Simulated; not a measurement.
**Glassy 76SiO2-24MgO (mol %) (94 atoms) in motion**

The cell holds 94 atoms: 26 Si, 8 Mg and 60 O. Cell: a = 10.793 Å, b = 10.793 Å, c = 10.793 Å, α = 90.0°, β = 90.0°, γ = 90.0°. 94 atoms (26 Si, 8 Mg, 60 O) placed at random at 2.34 g/cm^3, melted at 4000 K for 10 ps at fixed volume with the Morse and Coulomb pair potential with partial charges (Pedone, Malavasi, Menziani, Cormack and Segre, J. Phys. Chem. B 110, 11780 (2006)). Quenched from 4000 K to 300 K at 50 K/ps and fixed volume, held 10 ps at zero pressure.

```yaml
method: Kohn-Sham DFT, RPBE, PAW (set soft_2), plane waves
program: unnamed code
settings_of_one_run: cutoff 420 eV, 1×1×1 k-mesh, fixed occupations, threads 4, repeats 1×1×1
cost: 4 runs, 27 min in all on 4 threads of Intel Xeon Platinum 8375C at 2.90GHz (Ice Lake), shared host (the runs of this entry)
notes: One k-point samples the zone, so gaps and level spacings can miss the band edges. The run spans 0.19 ps, too short for its means to be equilibrium values. The highest filled and lowest empty levels differ by 3.19 eV (at Γ alone); a semilocal functional tends to put such gaps too low. In a disordered cell it changes from sample to sample, and tail or defect levels can set it. The pressure of 2.4 GPa is that of one thermal frame at a volume set beforehand, without the kinetic term. Only the Γ point is sampled, in a cell whose shortest periodic width is 11 Å.
mean_temperature_second_half: 829.1 K
temperature_swing_second_half: 49.75 K
slope_of_the_conserved_energy_against_time_by_least_squares: 0.2204 meV/atom/ps
free_energy_per_atom: -704.9639 eV/atom
pressure: 2.381 GPa
r_m_s_force_component: 1.314 eV/Å
spacing_of_highest_filled_and_lowest_empty_level: 3.191 eV
wall_time_of_the_3_dft_runs: 27 min
```

Over the second half of 190 fs the temperature averages 829 K with swings of 50 K r.m.s. The conserved energy stays within 0.23 meV/atom, peak to peak. The count of bonds goes from 133 in the first frame to 134 in the last, by one set of cutoffs: 2 pairs passed out of them and 3 came within.

[Logs are printed without paths, hosts, clocks, repeated set-up lines and the standing remarks that a program may print on its own settings, such as how far it seeks lower states.]

[Hosts, paths, dates, database ids (printed as entryN), source tags and the programs' standing remarks are cut or masked in the printed files.]
